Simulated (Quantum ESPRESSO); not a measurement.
# Collinear magnetic orders of LiAg3Ir2O6 with Quantum ESPRESSO, part 2 of 2

Does LiAg3Ir2O6 prefer parallel or opposed moments?

Quantum ESPRESSO 7.5; PBEsol; plane waves with GBRV 1.5 PBEsol potentials, no spin-orbit coupling.

So far, absolute magnetization (μB): step 2 (run 1, typed as ferro ++) 1.71.

**3. Start 2: antiferro +−**

File pw.in:

```
&CONTROL
  calculation = 'scf'
  prefix = 'pwscf'
  outdir = './tmp'
  pseudo_dir = './pseudo'
  disk_io = 'nowf'
/
&SYSTEM
  ibrav = 0
  nat = 12
  ntyp = 5
  ecutwfc = 40
  ecutrho = 280
  nbnd = 80
  occupations = 'smearing'
  smearing = 'fd'
  degauss = 0.00367493
  nspin = 2
  starting_magnetization(1) = 0
  starting_magnetization(2) = 0
  starting_magnetization(3) = 0.0667
  starting_magnetization(4) = -0.0667
  starting_magnetization(5) = 0
/
&ELECTRONS
  conv_thr = 2.4d-08
  electron_maxstep = 150
  mixing_beta = 0.3
/
ATOMIC_SPECIES
Li      6.9400 li_pbesol_v1.4.uspp.F.UPF
Ag    107.8682 ag_pbesol_v1.4.uspp.F.UPF
Ir1   192.2170 ir_pbesol_v1.2.uspp.F.UPF
Ir2   192.2170 ir_pbesol_v1.2.uspp.F.UPF
O      15.9990 o_pbesol_v1.2.uspp.F.UPF
CELL_PARAMETERS angstrom
   2.6433500000   -4.5750500000    0.0000000000
   2.6433500000    4.5750500000    0.0000000000
  -1.7995602007    0.0000000000    6.2490472941
ATOMIC_POSITIONS crystal
Li      0.0000000000    0.0000000000    0.0000000000
Ag      0.1680000000    0.8320000000    0.5000000000
Ag      0.8320000000    0.1680000000    0.5000000000
Ag      0.5000000000    0.5000000000    0.5000000000
Ir1     0.6661000000    0.3339000000    0.0000000000
Ir2     0.3339000000    0.6661000000    0.0000000000
O       0.4050000000    0.4050000000    0.1900000000
O       0.5950000000    0.5950000000    0.8100000000
O       0.0630000000    0.7270000000    0.1660000000
O       0.2730000000    0.9370000000    0.8340000000
O       0.9370000000    0.2730000000    0.8340000000
O       0.7270000000    0.0630000000    0.1660000000
K_POINTS automatic
4 4 4 0 0 0
```

Command:

```
$ OMP_NUM_THREADS=1 mpirun -n 4 pw.x -nk 4 -in pw.in > pw.out
```

What it wrote:

```text
[banner, memory and clock lines left out]
Program PWSCF v.7.5 starts

     Message from routine setup:
     using ibrav=0 with symmetry is DISCOURAGED, use correct ibrav instead

     bravais-lattice index     =            0
     lattice parameter (alat)  =       9.9849  a.u.
     unit-cell volume          =    1019.9783 (a.u.)^3
     number of atoms/cell      =           12
     number of atomic types    =            5
     number of electrons       =       126.00
     number of Kohn-Sham states=           80
     kinetic-energy cutoff     =      40.0000  Ry
     charge density cutoff     =     280.0000  Ry
     scf convergence threshold =      2.4E-08
     mixing beta               =       0.3000
     number of iterations used =            8  plain     mixing
     Exchange-correlation= SLA  PW   PSX  PSC
                           (   1   4  10   8   0   0   0)

     celldm(1)=   9.984906  celldm(2)=   0.000000  celldm(3)=   0.000000
     celldm(4)=   0.000000  celldm(5)=   0.000000  celldm(6)=   0.000000

     crystal axes: (cart. coord. in units of alat)
               a(1) = (   0.500276  -0.865866   0.000000 )
               a(2) = (   0.500276   0.865866   0.000000 )
               a(3) = (  -0.340582   0.000000   1.182684 )

     reciprocal axes: (cart. coord. in units 2 pi/alat)
               b(1) = (  0.999449 -0.577457  0.287815 )
               b(2) = (  0.999449  0.577457  0.287815 )
               b(3) = ( -0.000000  0.000000  0.845534 )

     PseudoPot. # 1 for Li read from file:
     li_pbesol_v1.4.uspp.F.UPF
     Pseudo is Ultrasoft, Zval =  3.0

     PseudoPot. # 2 for Ag read from file:
     ag_pbesol_v1.4.uspp.F.UPF
     Pseudo is Ultrasoft + core correction, Zval = 19.0

     PseudoPot. # 3 for Ir read from file:
     ir_pbesol_v1.2.uspp.F.UPF
     Pseudo is Ultrasoft + core correction, Zval = 15.0

     PseudoPot. # 4 for Ir read from file:
     ir_pbesol_v1.2.uspp.F.UPF
     Pseudo is Ultrasoft + core correction, Zval = 15.0

     PseudoPot. # 5 for O  read from file:
     o_pbesol_v1.2.uspp.F.UPF
     Pseudo is Ultrasoft + core correction, Zval =  6.0

     atomic species   valence    mass     pseudopotential
     Li                3.00     6.94000     Li( 1.00)
     Ag               19.00   107.86820     Ag( 1.00)
     Ir1              15.00   192.21700     Ir( 1.00)
     Ir2              15.00   192.21700     Ir( 1.00)
     O                 6.00    15.99900     O ( 1.00)

     Starting magnetic structure
     atomic species   magnetization
     Li              0.000
     Ag              0.000
     Ir1             0.067
     Ir2            -0.067
     O               0.000

      2 Sym. Ops. (no inversion) found

   Cartesian axes

     site n.     atom                  positions (alat units)
         1        Li     tau(   1) = (   0.0000000   0.0000000   0.0000000  )
         2        Ag     tau(   2) = (   0.3299850   0.5749351   0.5913420  )
         3        Ag     tau(   3) = (   0.3299850  -0.5749351   0.5913420  )
         4        Ag     tau(   4) = (   0.3299850   0.0000000   0.5913420  )
         5        Ir1    tau(   5) = (   0.5002759  -0.2876407   0.0000000  )
         6        Ir2    tau(   6) = (   0.5002759   0.2876407   0.0000000  )
         7        O      tau(   7) = (   0.3405129   0.0000000   0.2247099  )
         8        O      tau(   8) = (   0.3194571  -0.0000000   0.9579740  )
         9        O      tau(   9) = (   0.3386814   0.5749351   0.1963255  )
        10        O      tau(  10) = (   0.3212887   0.5749351   0.9863584  )
        11        O      tau(  11) = (   0.3212887  -0.5749351   0.9863584  )
        12        O      tau(  12) = (   0.3386814  -0.5749351   0.1963255  )

     number of k points=    24  Fermi-Dirac smearing, width (Ry)=  0.0037
                       cart. coord. in units 2pi/alat
        k(    1) = (   0.0000000   0.0000000   0.0000000), wk =   0.0156250
        k(    2) = (   0.0000000   0.0000000   0.2113836), wk =   0.0312500
        k(    3) = (   0.0000000   0.0000000  -0.4227672), wk =   0.0156250
        k(    4) = (   0.2498621   0.1443641   0.0719537), wk =   0.0625000
        k(    5) = (   0.2498621   0.1443641   0.2833373), wk =   0.0625000
        [... 19 further k-points ...]

     Dense  grid:    80675 G-vectors     FFT dimensions: (  54,  54,  72)

     Smooth grid:    34805 G-vectors     FFT dimensions: (  45,  45,  50)

     Check: negative core charge=   -0.000002
     Generating pointlists ...
     new r_m :   0.1594 (alat units)  1.5915 (a.u.) for type    1
     new r_m :   0.1513 (alat units)  1.5107 (a.u.) for type    2
     new r_m :   0.1583 (alat units)  1.5802 (a.u.) for type    3
     new r_m :   0.1583 (alat units)  1.5802 (a.u.) for type    4
     new r_m :   0.1513 (alat units)  1.5107 (a.u.) for type    5

     Initial potential from superposition of free atoms

     starting charge     123.0490, renormalised to     126.0000

     negative rho (up, down):  3.674E-01 3.674E-01
     Starting wfcs are   92 randomized atomic wfcs

     Self-consistent Calculation

     iteration #  1     ecut=    40.00 Ry     beta= 0.30
     Davidson diagonalization with overlap
     ethr =  1.00E-02,  avg # of iterations =  2.3

     negative rho (up, down):  3.386E-01 3.386E-01

     total energy              =   -1454.88010621 Ry
     estimated scf accuracy    <      11.49540822 Ry

     total magnetization       =     0.00 Bohr mag/cell
     absolute magnetization    =     0.60 Bohr mag/cell

     iteration #  2     ecut=    40.00 Ry     beta= 0.30
     Davidson diagonalization with overlap
     ethr =  9.12E-03,  avg # of iterations =  2.0

     negative rho (up, down):  3.299E-01 3.300E-01

     total energy              =   -1457.21142997 Ry
     estimated scf accuracy    <       1.06895637 Ry

     total magnetization       =    -0.00 Bohr mag/cell
     absolute magnetization    =     0.90 Bohr mag/cell

     [... further iterations left out ...]

     iteration # 19     ecut=    40.00 Ry     beta= 0.30
     Davidson diagonalization with overlap
     ethr =  1.74E-10,  avg # of iterations =  2.0

     negative rho (up, down):  3.187E-01 3.187E-01

     total energy              =   -1457.38376472 Ry
     estimated scf accuracy    <       0.00000004 Ry

     total magnetization       =     0.00 Bohr mag/cell
     absolute magnetization    =     0.00 Bohr mag/cell

     iteration # 20     ecut=    40.00 Ry     beta= 0.30
     Davidson diagonalization with overlap
     ethr =  2.79E-11,  avg # of iterations =  2.1

     negative rho (up, down):  3.187E-01 3.186E-01

     Magnetic moment per site  (integrated on atomic sphere of radius R)
     atom   1 (R=0.159)  charge=  2.1681  magn=  0.0000
     atom   2 (R=0.151)  charge= 14.7475  magn=  0.0000
     atom   3 (R=0.151)  charge= 14.7475  magn=  0.0000
     atom   4 (R=0.151)  charge= 14.7225  magn=  0.0001
     atom   5 (R=0.158)  charge=  9.9040  magn=  0.0007
     atom   6 (R=0.158)  charge=  9.9040  magn=  0.0006
     atom   7 (R=0.151)  charge=  5.2813  magn=  0.0001
     atom   8 (R=0.151)  charge=  5.2813  magn=  0.0001
     atom   9 (R=0.151)  charge=  5.2764  magn=  0.0000
     atom  10 (R=0.151)  charge=  5.2764  magn=  0.0000
     atom  11 (R=0.151)  charge=  5.2764  magn=  0.0002
     atom  12 (R=0.151)  charge=  5.2764  magn=  0.0002

     End of self-consistent calculation

     [... lines left out ...]
     the Fermi energy is    11.7404 ev

!    total energy              =   -1457.38376475 Ry
     estimated scf accuracy    <          6.0E-09 Ry
     smearing contrib. (-TS)   =      -0.00647022 Ry
     internal energy E=F+TS    =   -1457.37729453 Ry

     The total energy is F=E-TS. E is the sum of the following terms:
     one-electron contribution =    -607.34931282 Ry
     hartree contribution      =     367.31336321 Ry
     xc contribution           =    -232.21305692 Ry
     ewald contribution        =    -985.12828800 Ry

     total magnetization       =     0.00 Bohr mag/cell
     absolute magnetization    =     0.00 Bohr mag/cell

     convergence has been achieved in  20 iterations
```

Run time: 2.3 min. Hardware: 4 MPI ranks of AMD EPYC 9R14 (Zen 4), shared host; peak memory 1.2 GiB.

Spin moment in the atom's sphere by atom:

| atom | spin moment in the atom's sphere (μB) |
| --- | --- |
| Li1 | 0.0000 |
| Ag2 | 0.0000 |
| Ag3 | 0.0000 |
| Ag4 | 0.0001 |
| Ir5 | 0.0007 |
| Ir6 | 0.0006 |
| O7 | 0.0001 |
| O8 | 0.0001 |
| O9 | 0.0000 |
| O10 | 0.0000 |
| O11 | 0.0002 |
| O12 | 0.0002 |

Numbers from this step:

- smearing term TS: 0.08803 eV
- magnetization: 0 μB
- absolute magnetization: 0 μB
- final state: non-magnetic

Valence density in the bc plane of the conventional cell at fractional x = 0.000, with atoms of Li and Ag and Ir within 0.2 Å of it. It is the smooth field of the valence electrons, not physical close to the nuclei.

Ten steps, logarithmic in the rise over the least value, from '_' (-6 e/Å³) to '@' (12 e/Å³), each cell a mean:
```
@@##########%%%%%%%%%%########%%%%%%%%%%##########%%
##############%%%%%%%%##########%%%%%%##############
########%%%%############%%%%##############%%%%######
######%%%%%%############%%%%%%############%%%%######
########################%%%%########################
####################################################
########%%%%############%%%%##############%%%%######
####%%@@@@@@%%########%%@@@@%%##########%%@@@@%%####
####%%@@@@@@%%########@@@@@@@@%%######%%@@@@@@@@####
####%%@@@@@@%%########%%@@@@@@%%######%%@@@@@@%%####
######%%@@%%##########%%%%%%%%##########%%%%%%%%####
####################################################
####################################################
########%%##############%%%%%%############%%%%######
######%%%%%%############%%%%%%############%%%%######
########%%######%%%%############%%%%%%####%%########
%%############%%@@%%%%########%%%%@@%%%%############
@@%%########%%%%**##%%########%%%%__%%%%##########@@
```
Columns run along b (9.2 Å), rows up along c (6.5 Å), edges of the conventional cell, whose origin can differ from the input's. Atoms in or near the plane, at fractional coordinates: Li at (0.00, 0.00), Ag at (0.83, 0.50), Ag at (0.17, 0.50), Ag at (0.50, 0.50), Ir at (0.33, 0.00), Ir at (0.67, 0.00).

**4. Energies of the orders**

An order is kept where moments of 0.15 μB or more survive with the typed signs; meshes match where a doubled cell samples the same k points as the first cell.

Orders:

| start | final state | typed order kept | energy over the lowest (meV a seeded atom) | largest site moment (μB) | net moment (μB a cell of the first run) | mesh matched | CPU time (s) |
| --- | --- | --- | --- | --- | --- | --- | --- |
| ferro ++ | ferromagnetic | yes | 0 | 0.3955 | 1.594 | yes | 375 |
| antiferro +- | non-magnetic | no | 10.32 | 6.85e-4 | 0.002697 | yes | 546.9 |

**5. What came out**

* lowest state found: ferromagnetic (from ferro ++)
* largest site moment: 0.395 μB
* state without moments: 10.3 meV a seeded atom higher

At this level spin polarisation gains little. 1 start lost its moments. Only these 2 starts were compared; other wavevectors, canted and longer-period orders were not.

[Logs and program files are shortened in this print: banners, set-up blocks, solver, clock and traceback lines can be left out without a mark of their own.]

[Logs are printed without paths, hosts, clocks, repeated set-up lines and the standing remarks that a program may print on its own settings, such as how far it seeks lower states.]

[Hosts, paths, dates, database ids (printed as entryN), source tags and the programs' standing remarks are cut or masked in the printed files.]

[Where a cell is said to come from a database of computed structures, the database is the Materials Project.]
